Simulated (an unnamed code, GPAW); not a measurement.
# Optical response of a layer of MoS2 (model structure)

Aim: how much light one layer of MoS2 (model structure) absorbs, and at which energies. The cell was made here by substitution or stacking, whether or not such a phase is known. The cell is first relaxed with the unnamed code.

Main program and level: GPAW 26.7.0; DFT, LDA, plane-wave PAW (GPAW data sets), scalar-relativistic, RPA, optical limit.

## Step 1: Starting point

The cell holds 3 atoms: 1 Mo and 2 S. Its edges and angles: a = 3.118 Å, b = 3.118 Å, c = 29.929 Å, α = 90.0°, β = 90.0°, γ = 120.0°. All W replaced by Mo in a single layer of WS2. Vacuum lies along c. The height across the vacuum is the one that the program set for its solve, not the one typed.

## Step 2: Relaxation

Spectra hang on bond lengths, so the cell is first brought to its minimum.

This step: DFT, LDA, plane-wave PAW, default files, scalar-relativistic, relaxation (unnamed code).

File input.yaml:

```yaml
crystal:
  lattice:
    - [3.1184516073, 2.9e-09, 0.0]
    - [-1.5592258061, 2.7006583109, 0.0]
    - [0.0, 0.0, 19.125]
  atoms:
    - { symbol: Mo, position: [0.0, 0.0, 0.5] }
    - { symbol: S, position: [0.3333333333, 0.6666666667, 0.41988193] }
    - { symbol: S, position: [0.3333333333, 0.6666666667, 0.58011807] }
  periodic: [true, true, false]
kpoints:
  mp_grid: { grid: [8, 8, 1] }
scf:
  occupations: { method: fermi_dirac, width: 0.05 }
hamiltonian:
  xc: lda
output:
  forces: true
  stress: true
  write_density: true
  write_potential: true
  elf: true
  volumetric_format: npy
relax:
  f_tol: 0.02
  max_steps: 50
  cell: {}
```

Run with:

```sh
$ dft run input.yaml --threads 1 --pin off --max-ram 4096MiB --backend cpu --events-out ev --progress --plain --runs-dir out
```

Numbers of over 12 decimals in the logs are rounded to 6 here.

The log of the run:

```text
Warning: crystal.periodic: the lattice vector that does not repeat stood 0.000° off the slab's normal, 19.125 Å along it as the deck builds it. The run solves the slab on a vector along the normal, 29.929 Å long, with every atom where it was (on the deck's vector they left 16.06 Å outside them, and the widest stretch free of ions among them is 1.53 Å). A fractional position that the run reports is one of the run's ce [...]
crystal.periodic: the lattice vector that does not repeat stood 0.000° off the slab's normal, 19.125 Å along it as the deck builds it. The run solves the slab on a vector along the normal, 29.929 Å long, with every atom where it was (on the deck's vector they left 16.06 Å outside them, and the widest stretch free of ions among them is 1.53 Å). A fractional position that the run reports is one of the run's cell, which [...]
Engine: dft, x86_64-unknown-linux-gnu
Pseudopotentials: kind: paw
Pseudopotential: Mo, paw, valence charge 14, recommended cutoff 420 eV (normal), Mo.paw
Pseudopotential: S, paw, valence charge 6, recommended cutoff 420 eV (normal), S.paw
Functional definition: SPW92
  exchange = slater_x
  correlation = pw_c
Crystal: 3 atoms, lattice volume = 252.058 Å³
Basis set: ecut = 420 eV, 4901 PW (Γ)
Bands: 17, of which v1, the nominal top of the filled ones, is band 13 counted from 1 (12 counted from 0)
Symmetry: 12 space group operations
Space group: P-6m2 (ITA 187), of the structure as read, at distance tolerance 6.3e-5 Å
k-points: 10 of 64 (time reversal used)
Non-local potential: Mo, projectors of the file, l = 0: 3, l = 1: 2, l = 2: 2, l = 3: 1
Non-local potential: S, projectors of the file, l = 0: 2, l = 1: 2, l = 2: 2
PAW form: soft (Blöchl's): semilocal exchange-correlation on the pseudo side does not see the compensation charge
PAW frozen core: Mo, regenerated for the run's functional, and the local potential with it (the file was generated under x = pbe(κ = 0.804, μ = 0.219515), c = pbe(β = 0.066725))
PAW frozen core: S, regenerated for the run's functional, and the local potential with it (the file was generated under x = pbe(κ = 0.804, μ = 0.219515), c = pbe(β = 0.066725))
PAW one-centre angular grid: Mo, 590 points (default); XC on 64 Gauss nodes
PAW one-centre angular grid: S, 110 points (default); XC on 64 Gauss nodes
Initial density: superposition of atomic densities (neutral atoms: chi_scale 0, normalization atom), corrected by the library's trained network
Initial wavefunctions: pseudopotential atomic-orbital guess
Functional: x = slater, c = lda
SCF iter   1: F=—  HF=-6584.769823 eV  |F-HF|=—  |Δ(HF+E_count)|=         —  Δρ=3.99e-3  dr2=4.88e-2  ethr=1.77e-3  ⟨swp⟩=15.0  Hψ=1752  notcnv=0
preconditioner: auto → none  [insulator: Δε(μ)=1.972 eV  Ē_g=8.330 eV  σ=0.050 eV  W_gap=1.00  n_scr=16 (ndim 8)  ℏωp=9.9 eV  f_vac=0.766  D(μ)=0.00/eV (n_scr^D=0)  ε∞_Penn≈2.4]
SCF iter   2: F=—  HF=-6584.795680 eV  |F-HF|=—  |Δ(HF+E_count)|=   2.59e-2  Δρ=5.15e-3  dr2=1.99e-1  ethr=1.88e-4  ⟨swp⟩=5.0  Hψ=576  notcnv=0  recentre
SCF iter   3: F=—  HF=-6584.766745 eV  |F-HF|=—  |Δ(HF+E_count)|=   2.89e-2  Δρ=2.25e-3  dr2=7.40e-3  ethr=1.88e-4  ⟨swp⟩=3.9  Hψ=396  notcnv=0
SCF iter   4: F=—  HF=-6584.768240 eV  |F-HF|=—  |Δ(HF+E_count)|=   1.50e-3  Δρ=4.71e-4  dr2=5.79e-4  ethr=2.85e-5  ⟨swp⟩=2.8  Hψ=340  notcnv=0
SCF iter   5: F=—  HF=-6584.768130 eV  |F-HF|=—  |Δ(HF+E_count)|=   1.11e-4  Δρ=2.27e-4  dr2=1.16e-4  ethr=2.23e-6  ⟨swp⟩=3.2  Hψ=344  notcnv=0
SCF iter   6: F=—  HF=-6584.768106 eV  |F-HF|=—  |Δ(HF+E_count)|=   2.38e-5  Δρ=2.96e-5  dr2=4.42e-6  ethr=4.45e-7  ⟨swp⟩=3.4  Hψ=369  notcnv=0
SCF iter   7: F=—  HF=-6584.768090 eV  |F-HF|=—  |Δ(HF+E_count)|=   1.58e-5  Δρ=1.59e-5  dr2=5.59e-7  ethr=1.70e-8  ⟨swp⟩=3.6  Hψ=375  notcnv=0
SCF iter   8: F=—  HF=-6584.768090 eV  |F-HF|=—  |Δ(HF+E_count)|=   9.89e-8  Δρ=7.89e-6  dr2=1.23e-7  ethr=3.85e-10  ⟨swp⟩=15.7  Hψ=1787  notcnv=0
SCF iter   9: F=-6584.768090 eV  HF=-6584.768090 eV  |F-HF|=1.51e-9  |Δ(HF+E_count)|=   4.21e-8  Δρ=8.87e-7  dr2=1.91e-9  ethr=3.85e-10  ⟨swp⟩=13.9  Hψ=1558  notcnv=0
SCF 1 converged in 9 iterations: F = -6584.768090 eV  dr2 = 1.91e-9
  greatest PAW one-centre occupation: 0.999 electrons in one spin orbital (limit 2), on the Mo atom at site 0 (counted from 0), in its partial waves of l = 0
relax step   1: F+E_penalty+E_count = -6584.76808993 eV  Δ(F+E_penalty+E_count) = +0.000e0 eV  max|allowed force component| = 4.345e-1 eV/Å  Δτ_max = 0.0000 Å  P = +1.007 N/m  Ω = 252.058 Å³  fix = [c, alpha, beta]  reactions: c +0.000 N/m  (9 SCF iters, dr2 threshold 1.00e-7 eV, accepted)
Crystal: 3 atoms, lattice volume = 250.767 Å³
Basis set: ecut = 420 eV, 4853 PW (Γ)
Initial density: handed on by an earlier stage of this run
Initial wavefunctions: those handed on with the density
iter 1 solved again at ethr=1.83e-5 eV; its pass at ethr=3.10e-3 eV (dr2=4.75e-3 eV) is discarded
SCF iter   1: F=—  HF=-6584.776110 eV  |F-HF|=—  |Δ(HF+E_count)|=         —  Δρ=1.22e-3  dr2=4.53e-3  ethr=1.83e-5  ⟨swp⟩=4.3  Hψ=1613  notcnv=0
preconditioner: auto → none  [insulator: Δε(μ)=2.141 eV  Ē_g=8.279 eV  σ=0.050 eV  W_gap=1.00  n_scr=16 (ndim 8)  ℏωp=9.9 eV  f_vac=0.764  D(μ)=0.00/eV (n_scr^D=0)  ε∞_Penn≈2.4]
SCF iter   2: F=—  HF=-6584.777022 eV  |F-HF|=—  |Δ(HF+E_count)|=   9.12e-4  Δρ=1.34e-3  dr2=1.39e-2  ethr=1.74e-5  ⟨swp⟩=3.4  Hψ=418  notcnv=0  recentre
SCF iter   3: F=—  HF=-6584.775362 eV  |F-HF|=—  |Δ(HF+E_count)|=   1.66e-3  Δρ=7.13e-4  dr2=1.65e-3  ethr=1.74e-5  ⟨swp⟩=3.1  Hψ=375  notcnv=0
SCF iter   4: F=—  HF=-6584.775040 eV  |F-HF|=—  |Δ(HF+E_count)|=   3.22e-4  Δρ=1.28e-4  dr2=1.40e-5  ethr=6.36e-6  ⟨swp⟩=3.1  Hψ=288  notcnv=0
SCF iter   5: F=—  HF=-6584.775025 eV  |F-HF|=—  |Δ(HF+E_count)|=   1.44e-5  Δρ=4.93e-5  dr2=2.33e-6  ethr=5.38e-8  ⟨swp⟩=4.1  Hψ=425  notcnv=0
SCF iter   6: F=-6584.775025 eV  HF=-6584.775025 eV  |F-HF|=1.34e-7  |Δ(HF+E_count)|=   2.82e-7  Δρ=5.47e-6  dr2=1.60e-7  ethr=1.15e-9  ⟨swp⟩=14.8  Hψ=1963  notcnv=0
SCF 2 converged in 6 iterations: F = -6584.775025 eV  dr2 = 1.60e-7
relax step   2: F+E_penalty+E_count = -6584.77502504 eV  Δ(F+E_penalty+E_count) = -6.935e-3 eV  max|allowed force component| = 1.618e-1 eV/Å  Δτ_max = 0.0321 Å  P = +0.209 N/m  Ω = 250.767 Å³  energy of the carried Pulay correction = +2.279e-5 eV  fix = [c, alpha, beta]  reactions: c +0.000 N/m  (6 SCF iters, dr2 threshold 3.00e-7 eV, accepted)
Crystal: 3 atoms, lattice volume = 252.241 Å³
Basis set: ecut = 420 eV, 4925 PW (Γ)
iter 1 solved again at ethr=1.83e-6 eV; its pass at ethr=3.10e-3 eV (dr2=4.76e-4 eV) is discarded
SCF iter   1: F=—  HF=-6584.777341 eV  |F-HF|=—  |Δ(HF+E_count)|=         —  Δρ=4.25e-4  dr2=4.28e-4  ethr=1.83e-6  ⟨swp⟩=4.6  Hψ=1680  notcnv=0
preconditioner: auto → none  [insulator: Δε(μ)=2.159 eV  Ē_g=8.273 eV  σ=0.050 eV  W_gap=1.00  n_scr=16 (ndim 8)  ℏωp=9.9 eV  f_vac=0.765  D(μ)=0.00/eV (n_scr^D=0)  ε∞_Penn≈2.4]
SCF iter   2: F=—  HF=-6584.777254 eV  |F-HF|=—  |Δ(HF+E_count)|=   8.70e-5  Δρ=2.43e-4  dr2=2.67e-4  ethr=1.65e-6  ⟨swp⟩=2.8  Hψ=326  notcnv=0
SCF iter   3: F=—  HF=-6584.777257 eV  |F-HF|=—  |Δ(HF+E_count)|=   3.41e-6  Δρ=2.46e-4  dr2=4.23e-4  ethr=1.03e-6  ⟨swp⟩=2.7  Hψ=306  notcnv=0
SCF iter   4: F=—  HF=-6584.777199 eV  |F-HF|=—  |Δ(HF+E_count)|=   5.85e-5  Δρ=6.69e-5  dr2=6.01e-6  ethr=1.03e-6  ⟨swp⟩=3.0  Hψ=265  notcnv=0
SCF iter   5: F=-6584.777197 eV  HF=-6584.777197 eV  |F-HF|=8.87e-8  |Δ(HF+E_count)|=   1.34e-6  Δρ=1.42e-5  dr2=2.42e-7  ethr=1.15e-9  ⟨swp⟩=14.6  Hψ=2065  notcnv=0
SCF 3 converged in 5 iterations: F = -6584.777197 eV  dr2 = 2.42e-7
relax step   3: F+E_penalty+E_count = -6584.77719734 eV  Δ(F+E_penalty+E_count) = -2.172e-3 eV  max|allowed force component| = 3.077e-3 eV/Å  Δτ_max = 0.0112 Å  P = +0.013 N/m  Ω = 252.241 Å³  energy of the carried Pulay correction = -3.211e-6 eV  fix = [c, alpha, beta]  reactions: c +0.000 N/m  (5 SCF iters, dr2 threshold 3.00e-7 eV, accepted)
Initial wavefunctions: pseudopotential atomic-orbital guess (no wavefunctions were taken with the density)
iter 1 solved again at ethr=1.53e-7 eV; its pass at ethr=3.10e-3 eV (dr2=3.99e-5 eV) is discarded
SCF iter   1: F=—  HF=-6584.777147 eV  |F-HF|=—  |Δ(HF+E_count)|=         —  Δρ=1.59e-5  dr2=2.31e-7  ethr=1.53e-7  ⟨swp⟩=6.2  Hψ=2636  notcnv=0
preconditioner: auto → none  [insulator: Δε(μ)=2.157 eV  Ē_g=8.277 eV  σ=0.050 eV  W_gap=1.00  n_scr=16 (ndim 8)  ℏωp=9.9 eV  f_vac=0.765  D(μ)=0.00/eV (n_scr^D=0)  ε∞_Penn≈2.4]
SCF iter   2: F=—  HF=-6584.777175 eV  |F-HF|=—  |Δ(HF+E_count)|=   2.77e-5  Δρ=7.64e-6  dr2=6.77e-8  ethr=8.90e-10  ⟨swp⟩=3.9  Hψ=458  notcnv=0
SCF iter   3: F=—  HF=-6584.777194 eV  |F-HF|=—  |Δ(HF+E_count)|=   1.93e-5  Δρ=7.15e-6  dr2=3.67e-7  ethr=2.60e-10  ⟨swp⟩=4.2  Hψ=422  notcnv=0  recentre
SCF iter   4: F=—  HF=-6584.777199 eV  |F-HF|=—  |Δ(HF+E_count)|=   4.53e-6  Δρ=1.18e-6  dr2=2.38e-9  ethr=2.60e-10  ⟨swp⟩=3.4  Hψ=327  notcnv=0
SCF iter   5: F=—  HF=-6584.777201 eV  |F-HF|=—  |Δ(HF+E_count)|=   2.13e-6  Δρ=1.90e-7  dr2=7.13e-11  ethr=9.17e-12  ⟨swp⟩=3.4  Hψ=356  notcnv=0
SCF iter   6: F=-6584.777201 eV  HF=-6584.777201 eV  |F-HF|=4.99e-9  |Δ(HF+E_count)|=   1.03e-7  Δρ=4.34e-8  dr2=8.54e-12  ethr=1.00e-12  ⟨swp⟩=14.7  Hψ=1517  notcnv=0
SCF 4 converged in 6 iterations: F = -6584.777201 eV  dr2 = 8.54e-12
relax step   4: F+E_penalty+E_count = -6584.77720083 eV  Δ(F+E_penalty+E_count) = -3.494e-6 eV  max|allowed force component| = 3.165e-3 eV/Å  Δτ_max = 0.0000 Å  P = +0.013 N/m  Ω = 252.241 Å³  fix = [c, alpha, beta]  reactions: c +0.000 N/m  stress off target by 1.27e-2 N/m on what of the cell is left free  SCF on the basis re-selected at this cell (its energy is not comparable with the rows above)  (6 SCF iters)
basis re-selected at this cell: Δ(F+E_penalty+E_count) = -3.494e-6 eV, ΔP = +0.000 N/m vs the last step (what re-selecting the basis moved, of the pressure what is left beyond the Pulay correction that the steps carried, after the strain that the cell walked since its last selection, with what the two solves' SCF thresholds leave and, on support functions, any second-order correction that the steps lacked; it is no m [...]
WARN: The output density's exchange-correlation potential varies sharply where the density is thin. Do not read a vacuum level from v_tot or v_xc, or from such a field of the output density. On a cell that repeats whose density bears no net charge and no dipole along the vacuum's axis use v_es (v_loc + v_h of the components); under efield.dipole_correction with no amplitude use v_es + v_field, which holds any externa [...]
SCF converged after 6 iterations
Free energy (F): -6584.777201 eV
Harris-Foulkes:  -6584.777201 eV  (|F-HF|=4.99e-9)
Internal energy: -6584.777201 eV  (E = F + TS)
E sigma→0 (E₀):  -6584.777201 eV
Fermi energy:    -5.221717 eV
--- Per-component energies (eV) ---
  E_band       = -581.601231
  E_kinetic    = 659.566431
  E_local      = -45780.379645  (includes V_loc(G=0)·N_el)
  E_nonlocal   = 206.358865
  E_hartree    = 22448.662971
  E_xc         = -376.588890
  E_vxc        = -406.274339  (∫ρ·V_xc dr)
  E_paw        = -4226.892703  (= ΣΔE_a)
  E_vpaw       = -158.198855  (= ΣTr[D̂ρ^β])
  E_aug_tail   = 0.000021  (compensation charges beyond the density's cutoff)
  E_ewald      = 20483.716538
  E_core_change = 0.779211  (= ΣΔE_core)
  E_smearing   = -0.000000  (= −TS)
  E_closure    = 0.000000  (closes the sum)
  Σ components = -6584.777201   (vs F -6584.777201, Δ=0.00e0)
--- Forces (eV/Å), atoms counted from 1 ---
  atom   1  Mo     0.00000000     0.00000000    -0.00000000
  atom   2  S      0.00000000     0.00000000     0.00316461
  atom   3  S      0.00000000     0.00000000    -0.00316461
  max |Σ_I F_I| component: 3.70e-17 eV/Å
--- 2D stress c σ (N/m, compression-positive) ---
        0.012694       0.000000       0.000000
        0.000000       0.012694       0.000000
        0.000000       0.000000       0.000000
  P = ½ c Tr σ = 0.0127 N/m
--- Band table (eV; the first three rows and the last of 10) ---
  k-point 0: bands = [... 9 lower, -8.0502, -7.6149, -7.6149, -6.2705, -3.2041, -3.2041, -2.9152, -2.9152]
  k-point 1: bands = [... 9 lower, -8.5369, -7.9818, -7.2013, -6.3762, -3.5358, -3.4423, -3.1835, -2.8042]
  k-point 2: bands = [... 9 lower, -8.6664, -7.8823, -7.4760, -6.9467, -3.9540, -3.6298, -3.1084, -2.1233]
  k-point 9: bands = [... 9 lower, -9.4023, -9.2440, -8.2022, -6.2955, -4.1137, -2.9899, -2.5481, -1.0914]
--- Relaxed structure (3 steps of the walk, 3 accepted, 1 SCFs on fresh bases) ---
  F+E_penalty+E_count = -6584.77720083 eV   max|allowed force component| = 3.165e-3 eV/Å   (the final SCF, on the basis selected at the relaxed cell)
  cell:  # Å, volume = 252.2410 Å³
    - [3.119581, 2.865545144158756e-9, 0.0]
    - [-1.559790, 2.701636, 0.0]
    - [0.0, 0.0, 29.929032]
  atoms:
    - { symbol: Mo, position: [-1.2335811382928865e-17, 2.8783559895654794e-17, 0.319506] }
    - { symbol: S, position: [0.333333, 0.666667, 0.267612] }
    - { symbol: S, position: [0.333333, 0.666667, 0.371400] }
```

Run time: 17 s. Hardware: 1 thread of Intel Xeon 6975P-C (Granite Rapids), shared host; peak memory 0.43 GiB.

With the open boundary the program solves in a cell lengthened to 29.9 Å along the normal; volumes below are of that cell.

The steps of the relaxation:

```csv
step,energy less that of the first step (eV),largest force component (eV/Å),volume (Å³)
1,0.0000,0.4345,252.06
2,-0.0069,0.1618,250.77
3,-0.0091,0.0031,252.24
4*,-0.0091,0.0032,252.24
```

Relaxation steps marked * repeat the geometry before them on a plane-wave basis chosen anew for their cell, so energy and pressure can jump there.

Forces are held to the 12 operations that the run works with; a distortion that breaks them can't arise in this run.

```
cell as run  before  after  change
      a (Å)   3.118  3.120  +0.0 %
      b (Å)   3.118  3.120  +0.0 %
```

The atoms that moved most (Å, along periodic axes as changes of fractional coordinates times the final cell, across vacuum about the mean position):

| atom | dx | dy | dz | length |
| --- | --- | --- | --- | --- |
| S2 | 0.000 | 0.000 | -0.021 | 0.021 |
| S3 | 0.000 | 0.000 | 0.021 | 0.021 |

Final coordinates:

```
Mo S
1.0
     3.11958    0.00000    0.00000
    -1.55979    2.70164    0.00000
     0.00000    0.00000   29.92903
Mo S
1 2
Direct
  0.00000 0.00000 0.31951
  0.33333 0.66667 0.26761
  0.33333 0.66667 0.37140
```

The relaxation ends with a largest force component of 0.0032 eV/Å.

[end of part 1 of 2]

[Machine, clock and banner lines and Python warnings are left out of the logs.]

[Logs are printed without paths, hosts, clocks, repeated set-up lines and the standing remarks that a program may print on its own settings, such as how far it seeks lower states.]

[Hosts, paths, dates, database ids (printed as entryN), source tags and the programs' standing remarks are cut or masked in the printed files.]
